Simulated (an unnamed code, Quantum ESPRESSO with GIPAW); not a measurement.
# RbHO: reducing one 17O shielding tensor by hand

A GIPAW calculation (PBE, plane-wave PAW, Quantum ESPRESSO with GIPAW in a patched development version; no macroscopic shape term) gives this shielding tensor, in ppm and Cartesian axes, for one O site of RbHO (atom 3; hydroxyl; 7 neighbours; site symmetry m):

```
    160.96        0.00      -10.94
      0.00      181.86        0.00
    -14.22        0.00      126.28
```

The cell is the P2_1/m form of a database entry, atoms relaxed, static and at 0 K.

**Task.** Find the isotropic shielding, the principal values, span and skew, and the reduced anisotropy and asymmetry.

1. The isotropic value is a third of the trace: (160.96 + 181.86 + 126.28) / 3 = 156.4 ppm.

2. Line positions depend to first order on the symmetric part alone, (σ + σᵀ)/2. The antisymmetric part, at most 1.6 ppm here, drops out. Less the isotropic value, the symmetric part is

```
      4.59        0.00      -12.58
      0.00       25.49        0.00
    -12.58        0.00      -30.09
```

3. For this traceless matrix D, let p = tr(D²)/6 = 315.5 and q = det(D)/2 = -3779. With φ = arccos(q / p^(3/2)) / 3 = 44.14°, the eigenvalues are 2√p cos(φ + 120°·m): 25.5, 8.7 and -34.2. So σ11 = 122.2, σ22 = 165.0 and σ33 = 181.9 ppm.

4. Span Ω = σ33 − σ11 = 59.7 ppm. Skew κ = 3(σ_iso − σ22)/Ω = -0.44.

5. In the Haeberlen order, zz is the value farthest from σ_iso (122.2), yy the nearest (165.0). The reduced anisotropy is σ_zz − σ_iso = -34.2 ppm and η = (σ_yy − σ_xx)/(σ_zz − σ_iso) = 0.49.

6. From the shielding alone, a static powder pattern of a rigid site is 59.7 ppm wide, with its peak 16.8 ppm from the most shielded edge; the quadrupolar coupling of this nucleus reshapes it and can swamp it.

Measured cost of this study's runs, whether or not they are used above (PBE, RbHO, 6 atoms, k-mesh 4×4×3, cutoff 55 Ry), all on 2 MPI ranks of Arm Neoverse V2, shared host:

| program | run | wall time |
| --- | --- | --- |
| Quantum ESPRESSO's pw.x | SCF | 82 s |
| Quantum ESPRESSO's gipaw.x | NMR shieldings | 6.2 min |

Each time is that of one step. Some steps read the files of earlier runs, which need not all be listed here.

[Banner, clock, file and message-heading lines were taken out of the pw.x and gipaw.x logs.]

[Logs are printed without paths, hosts, clocks, repeated set-up lines and the standing remarks that a program may print on its own settings, such as how far it seeks lower states.]

[Hosts, paths, dates, database ids (printed as entryN), source tags and the programs' standing remarks are cut or masked in the printed files.]

[This study's Quantum ESPRESSO runs used a patched development version (8.0dev).]
